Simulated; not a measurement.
# The hydrogen on a lattice site H_O in AlPO4 (P3_121) at charge +1, part 2 of 2

How does the lattice of AlPO4 (P3_121) respond to H_O at charge +1, and which states lie at the filling edge? The model is a cell of 72 host atoms with 1 O taken out and 1 H put in.

Plane-wave PAW DFT, PBEsol; relaxation and single points of a defect supercell at fixed charge in a uniform background.

So far: Set-up; Relaxation, PBEsol.

**2. Relaxation, PBEsol (continued)**

Level of this step: plane-wave PAW DFT, PBEsol; relaxation of all atoms of a defect supercell at fixed charge in a uniform background.

Relaxation path:

```
step  energy less that of the first step (eV)  largest force component (eV/Å)
   1                                   0.0000                          5.1694
   2                                  -2.2090                          2.9546
   3                                  -3.7936                          0.6025
   4                                  -3.9222                          0.4723
   5                                  -4.0520                          0.3749
   6                                  -4.1394                          0.4345
   7                                  -4.2749                          0.4504
   8                                  -4.4510                          0.6820
   9                                  -4.6729                          0.9256
  10                                  -4.7470                          1.0446
  11                                  -4.8351                          0.2237
  12                                  -4.8772                          0.2460
  13                                  -4.8804                          0.1491
  14                                  -4.8795                          0.3235
  15                                  -4.8890                          0.0452
  16                                  -4.8908                          0.0563
  17                                  -4.8911                          0.0147
```

Relaxation step 14 was tried and not accepted.

The atoms that moved most (Å, from the sites as typed, ahead of the random displacement, the mean shift of all atoms taken out):

```
atom      dx      dy      dz  length
Al19  -0.827   0.656  -0.881   1.374
 O25   0.237  -0.116   0.219   0.343
 O65   0.244  -0.027   0.235   0.340
 O29  -0.176   0.217  -0.165   0.324
 O69   0.166  -0.253   0.007   0.303
 O33   0.091   0.222  -0.136   0.276
 O16  -0.099   0.202  -0.155   0.273
 O35  -0.185  -0.079   0.122   0.235
```

The largest force component ends at 0.0147 eV/Å, within the tolerance of 0.02 eV/Å. The energy fell by 4.89 eV, counted from the randomly displaced start.

Neighbours of H8 at the end:

```
atom  distance (Å)
  P6         1.407
 O13         2.354
 O10         2.362
 O18         2.397
 O31         3.147
 O32         3.158
 O16         3.158
Al19         3.325
 O29         3.356
```

**3. Single point**

The relaxed structure is kept and the sampling changed to a 2×2×2 shifted mesh. This run also reports how far each state near the gap is spread.

The sampling is now a 2×2×2 shifted mesh.

qp1.point/input.yaml

```yaml
crystal:
  checkpoint: "../qp1.relax.run"
  host: checkpoint
total_charge: 1
basis:
  ecutwfc: 420
  xc_grid: 2
hamiltonian:
  xc: pbesol
kpoints:
  mp_grid: { grid: [2, 2, 2], shift: [0.5, 0.5, 0.5] }
scf:
  occupations: { method: fermi_dirac, width: 0.01 }
  max_iter: 80
output:
  forces: true
  eigenvalues: true
  charged_corrections:
    epsilon: [2.41, 2.41, 2.45]
    static_epsilon: 4.71
    defect_position: [0.29277, 0.421418, 0.449534]
  eigenstates: { localisation: true }
  populations: true
  band_densities: [{ bands: [v1, v1] }, { bands: [c1, c1] }]
  write_density: true
  write_potential: true
  volumetric_format: npy
checkpoint:
  read: "../qp1.relax.run"
  write: "../qp1.point.run"
  compress: false
  write_wavefunctions: false
  write_every: 100000
```

Command:

```
$ dft run input.yaml --threads 4 --pin off --max-ram 7536MiB --backend cpu --events-out ev --progress --plain --runs-dir out
```

Numbers of over 12 decimals in the logs are rounded to 6 here.

Output:

```text
[...]
crystal.checkpoint: the structure is that of <dir>, a `relax` run, at its step 17: its result, under pbesol at a charge of 1 e; 72 atoms read, 0 with a starting moment; crystal.structure_sha256 for this input is
[...]
Crystal: 72 atoms, lattice volume = 946.487 Å³
Basis set: ecut = 420 eV, 18493 PW (Γ), exchange–correlation on 144×144×150 points (8 copies of the dense FFT grid, shifted against one another)
Bands: 261, of which v1, the nominal top of the filled ones, is band 189 counted from 1 (188 counted from 0)
Symmetry: 1 space group operations
[...]
k-points: 4 of 8 (time reversal used)
[...]
Stability of the state it starts from, as read at its close in the unpolarized treatment: not read negative (Ritz values of 1 − χ₀K, real part plus size of imaginary part, from 1.0 to 1.3, by its mixing steps under no symmetry)
[...]
iter 1 solved again at ethr=4.96e-7 eV; its pass at ethr=3.10e-3 eV (dr2=1.87e-3 eV) is discarded
[...]
SCF iter   4: F=-41623.810281 eV  HF=-41623.810281 eV  |F-HF|=5.19e-8  |Δ(HF+E_count)|=   1.08e-7  Δρ=2.99e-6  dr2=9.38e-8  ethr=2.65e-11  ⟨swp⟩=12.0  Hψ=8327  notcnv=0
SCF 1 converged in 4 iterations: F = -41623.810281 eV  dr2 = 9.38e-8
[...]
SCF converged after 4 iterations
Free energy (F): -41623.810281 eV
[...]
Internal energy: -41623.810281 eV  (E = F + TS)
E sigma→0 (E₀):  -41623.810281 eV
Fermi energy:    4.910779 eV
[...]
--- Forces (eV/Å), atoms counted from 1 ---
  atom   1  Al    -0.00073133    -0.00351973     0.00042300
  atom   2  Al    -0.00251741    -0.00598520     0.00604720
  [... 3 atoms left out ...]
  atom   6  P     -0.00040680     0.01273397     0.00003275
  [... 1 atom left out ...]
  atom   8  H      0.00654057    -0.01208748     0.00201357
  [... 1 atom left out ...]
  atom  10  O      0.00353443    -0.00282211     0.00367153
  [... 2 atoms left out ...]
  atom  13  O     -0.00170979    -0.00315723     0.00101728
  [... 2 atoms left out ...]
  atom  16  O     -0.00888836     0.00698236     0.00454271
  [... 1 atom left out ...]
  atom  18  O      0.00161197    -0.00154011    -0.00544939
  atom  19  Al    -0.00111459     0.00109367    -0.00618661
  [... 9 atoms left out ...]
  atom  29  O      0.00716858     0.00471360    -0.00107525
  [... 1 atom left out ...]
  atom  31  O     -0.00062028     0.00177993     0.00252599
  atom  32  O      0.00565305    -0.00081913    -0.00920239
  [... 40 atoms left out ...]
  max |Σ_I F_I| component: 1.48e-4 eV/Å
--- Charged-cell corrections in eV (Makov–Payne, q = +1.000 e, ε = [2.410, 2.410, 2.450] of the electrons, 4.710 with the ions) ---
[...]
E_corr1          = +0.857489  (monopole, q²α_M/2ε̄L, of the cell on which ε is isotropic)
  F Makov-Payne    = n/a  (the rows are of the electrons' constant alone; dft place-levels tells what screens the charge)
[...]
--- Band table (eV) ---
[...]
[... further k-points left out ...]
--- Löwdin populations: 72 sites ---
  site symbol       q [e]
     0     Al      1.6033
     1     Al      1.5995
  [... 3 atoms left out ...]
     5      P      3.0291
  [... 1 atom left out ...]
     7      H      1.0351
  [... 1 atom left out ...]
     9      O      6.7748
  [... 2 atoms left out ...]
    12      O      6.7725
  [... 2 atoms left out ...]
    15      O      6.7832
  [... 1 atom left out ...]
    17      O      6.7751
    18     Al      1.6113
  [... 9 atoms left out ...]
    28      O      6.7762
  [... 1 atom left out ...]
    30      O      6.7914
    31      O      6.7883
  [... 40 atoms left out ...]
  spilling = 0.014653 (of n_electrons = 378.000000)
--- Band densities, each state counted as filled ---
  window                                       electrons  max residual (eV)  cut levels
  bands: [v1, v1]                               2.000000             1.6e-9           0
  bands: [c1, c1]                               2.000000             2.1e-4           0
```

It took 54 s on 4 threads of Intel Xeon Platinum 8223CL at 3.00GHz (Skylake/Cascade Lake), shared host; peak memory 4.4 GiB; 3.2 min of CPU time.

In the SCF lines HF is the Harris–Foulkes energy and dr2 the Hartree energy of the density residual, in eV; the loop may stop once dr2 is under the threshold and the program's other checks hold. Hψ counts applications of the Hamiltonian.

Under PBEsol at a 2×2×2 shifted mesh the largest force component on this structure is 0.01 eV/Å.

From eigenstates.tsv, first k-point; energies on the run's zero. The participation number counts the atoms that a state is spread over, of 72; bands count from 0.

```
spin  band  energy (eV)  occupation  participation  largest share on  share
both   183        1.825        2.00           31.2               O32   0.07
both   184        1.880        2.00           34.1               O17   0.07
both   185        1.906        2.00           25.9               O63   0.06
both   186        1.932        2.00           28.4               O72   0.07
both   187        1.982        2.00           21.4               O53   0.10
both   188        2.002        2.00           22.0               O68   0.08
both   189        8.086        0.00           31.2               O25   0.09
both   190        8.783        0.00           58.0              Al19   0.04
both   191        9.052        0.00           53.1                H8   0.04
both   192        9.154        0.00           52.7                H8   0.04
both   193        9.459        0.00           50.3                H8   0.07
```

Under PBEsol at the first k-point of a 2×2×2 shifted mesh, the highest filled state is spread over 22 of 72 atoms, and the lowest empty one, 6.08 eV above it, is spread over 31 of 72 atoms.

Valence electrons by atom (Löwdin), nearest atoms first, with the excess over far atoms of the same element, which can also hold differences between inequivalent host sites (the log counts sites from 0):

```
atom  distance from the centre (Å)  electrons  excess
  H8                          0.21      1.035       -
  P6                          1.59      3.029   0.254
 O13                          2.44      6.773  -0.008
 O10                          2.55      6.775  -0.005
 O18                          2.57      6.775  -0.005
 O31                          2.97      6.791   0.011
 O16                          3.00      6.783   0.003
Al19                          3.12      1.611   0.013
```

Smooth density of the highest filled band in the bc plane at fractional x = 0.293, through the centre, with atoms of Al and P and H and O within 0.45 Å of it.

Values in units of 1e-2 Å⁻³, 13 rows by 16 columns, each cell a mean:
```
0.2 0.0 0.0 0.0 0.0 0.0 0.7 1.9 0.1 0.0 0.0 0.0 0.0 0.0 0.2 1.4
0.0 0.0 0.1 0.1 0.0 0.0 0.6 0.5 0.0 0.0 0.0 0.0 0.0 0.0 0.0 0.1
0.1 0.1 0.0 0.0 0.0 0.0 0.0 0.0 0.0 0.0 0.0 0.0 0.0 0.0 0.0 0.0
1.2 0.3 0.0 0.0 0.0 0.0 0.0 0.1 1.4 1.1 0.1 0.0 0.0 0.0 0.0 0.4
0.1 0.1 0.0 0.0 0.0 0.0 0.0 0.0 0.4 0.3 0.0 0.0 0.0 0.0 0.0 0.1
0.0 0.0 0.0 0.0 0.0 0.0 0.0 0.0 0.0 0.0 0.0 0.0 0.0 0.0 0.0 0.0
0.0 0.0 0.0 0.0 0.0 0.0 0.1 0.0 0.0 0.0 0.0 0.0 0.0 0.0 0.1 0.1
0.0 0.0 0.0 0.1 0.0 0.0 0.1 0.0 0.0 0.0 0.0 0.1 0.0 0.0 0.1 0.1
0.0 0.0 0.0 0.0 0.0 0.0 0.0 0.0 0.0 0.0 0.0 0.1 0.0 0.0 0.0 0.0
0.1 0.3 0.1 0.0 0.0 0.0 0.0 0.0 0.0 0.0 0.0 0.0 0.0 0.0 0.0 0.0
0.1 0.2 0.0 0.0 0.0 0.0 0.0 0.0 0.1 0.1 0.0 0.0 0.0 0.0 0.0 0.0
0.0 0.0 0.0 0.0 0.0 0.0 0.0 0.0 0.0 0.0 0.0 0.0 0.0 0.0 0.0 0.0
0.0 0.0 0.0 0.0 0.0 0.0 0.1 0.1 0.0 0.0 0.0 0.0 0.0 0.0 0.0 0.1
```
Columns run along b (10.0 Å), rows up along c (11.0 Å). Atoms in or near the plane, at fractional coordinates: Al at (0.01, 0.33), Al at (0.27, 0.00), P at (0.26, 0.51), H at (0.41, 0.46), O at (0.44, 0.93), Al at (0.77, 0.00), P at (0.77, 0.50), O at (0.93, 0.45), O at (0.56, 0.72), O at (0.93, 0.95).

Smooth density of the lowest empty band in the bc plane at fractional x = 0.293, through the centre, with atoms of Al and P and H and O within 0.45 Å of it.

Ten steps, logarithmic in the rise over the least value, from '_' (0.01 × 1e-2 Å⁻³) to '@' (2.13 × 1e-2 Å⁻³), each cell a mean:
```
..::----::--------::::**%%##::--++++**********++++@@@@**
--++==::____::--==----##@@@@==::--::--::--++**==++%%%%==
####**--..____--==--..==++++--++==::==--..==++++::----==
##**++--____..::------::--==++****++::..::==++++====++**
------::::::::--------======--==++++==========++========
****--..::::--------------..++**==::==============--::::
++++::..::--::::::::::::..__++##**..::==========----..::
____..::::::::::..::::::..__..--::__::--------------::__
::::::::::::....__......::::....::::----::::----------::
--------::::......::::..::::------==----::::--======----
--------------..--++==--::----============--==++++==--::
::--------====::++##**++========++++++****++--++==::::..
__::--::::::--==**##****++++++++++++++**##**++--++%%%%==
..----::..__..==++++--==++++++++++==----==++++--++@@@@**
--====::....__..::::..--==++++++++==..--::..==--::==++::
======--..____..::::----==++++****++==--::==++++++++++++
==----==----::::::----====++++++******##########******++
::..::--==------------======----==++##%%@@%%%%######**==
::--....--==----------====--..**##**##@@@@%%%%####**++--
....__::--------------====--..++##++##%%%%%%########**==
--::::--------------==========--==**%%%%%%%%%%%%####**++
============------====++++++++**##%%@@@@@@@@@@@@%%##**++
==============----==++======++**##%%@@@@@@@@%%@@%%##++==
..--========--::------::....==++####%%@@%%##**##**====::
```
Columns run along b (10.0 Å), rows up along c (11.0 Å). Atoms in or near the plane, at fractional coordinates: Al at (0.01, 0.33), Al at (0.27, 0.00), P at (0.26, 0.51), H at (0.41, 0.46), O at (0.44, 0.93), Al at (0.77, 0.00), P at (0.77, 0.50), O at (0.93, 0.45), O at (0.56, 0.72), O at (0.93, 0.95).

Electrostatic potential energy in the bc plane at fractional x = 0.293, through the centre, with atoms of Al and P and H and O within 0.45 Å of it. With pseudopotentials it is smooth inside the atoms' cores, unlike the true potential.

Values in eV, 13 rows by 16 columns, each cell a mean:
```
  0   6   5  -6  -9  -9 -25 -30   2   6   4  -7  -9  -9 -24 -33
-21  -8   3   5   5   6  -7 -22 -24  -9   1   4   4   5   0 -12
-27  -9   6   9   9   9   6  -7 -30 -12   5   9   9   9   7  -4
-19  -1   8   9   9   9   9   3 -26  -9   8   9   9   9   9   3
  9   8   8   7   7   8   9   9   6   7   8   8   8   8   9   9
  9   9   6  -7 -22 -10   5   8   9   9   7  -1 -17 -10   5   9
  6   8   4 -21 -39 -26 -16   1   8   9   6 -15 -39 -33 -23 -19
 -5  -1   3  -2  -5   1  -3   5   8   9   7   0  -8  -4 -18 -23
-11 -12   1   7   9   9   9   9   7   5   4   5   7   8   6  -6
 -6  -3   6   9  10  10  10   9   4  -5  -5   2   7   8   7   2
  6   6   8   9   9   9  10   9   3  -7   1   4   7   8   9   8
 10   9   8   5   1   4   8   9   9   8   6   3   0   3   7   9
  9   9   5  -8  -8 -10   2   8   9   8   4  -9  -8 -10   1   4
```
Columns run along b (10.0 Å; values clipped at the 3rd and 97th percentile), rows up along c (11.0 Å). Atoms in or near the plane, at fractional coordinates: Al at (0.01, 0.33), Al at (0.27, 0.00), P at (0.26, 0.51), H at (0.41, 0.46), O at (0.44, 0.93), Al at (0.77, 0.00), P at (0.77, 0.50), O at (0.93, 0.45), O at (0.56, 0.72), O at (0.93, 0.95).

**4. Results**

| Quantity | Value |
| --- | --- |
| charge | +1 |
| total moment | none, the run has no spin polarisation |
| energy gained in the first finished relaxation of this state as set up | 4.89 eV, from the randomly displaced start |
| largest displacement from the ideal sites | 1.37 Å |
| neighbours of H8 | P 1.41, O 2.35, O 2.36, O 2.40, O 3.15, O 3.16, O 3.16 Å |
| move of H8 off its site | 0.21 Å |
| highest filled state at the first k-point | spread over 22 of 72 atoms |
| lowest empty state at the first k-point | 6.08 eV above it, spread over 31 of 72 atoms |

At charge +1 the cell relaxes by 4.89 eV from its start (a figure that depends in part on that start) in its first finished relaxation; after the last one (PBEsol) atoms stand up to 1.37 Å from the ideal sites; at the first k-point the highest filled state is spread over 22 of 72 atoms and the lowest empty one lies 6.08 eV above it. The energy fell by 4.891 eV from the randomly displaced start; against the sites as typed, Al19 ends farthest off, by 1.37 Å, once the mean shift is taken out. What this leaves open: PBEsol makes the gap too small and tends to spread out bound carriers.

[Logs are printed without paths, hosts, clocks, repeated set-up lines and the standing remarks that a program may print on its own settings, such as how far it seeks lower states.]

[Hosts, paths, dates, database ids (printed as entryN), source tags and the programs' standing remarks are cut or masked in the printed files.]

[A defect's name tells the site on which it was built; relaxed atoms can leave that site.]

[For some hosts the program warned that the k-mesh of the response run may be too coarse for force constants and the static dielectric constant; such warnings are not shown here.]
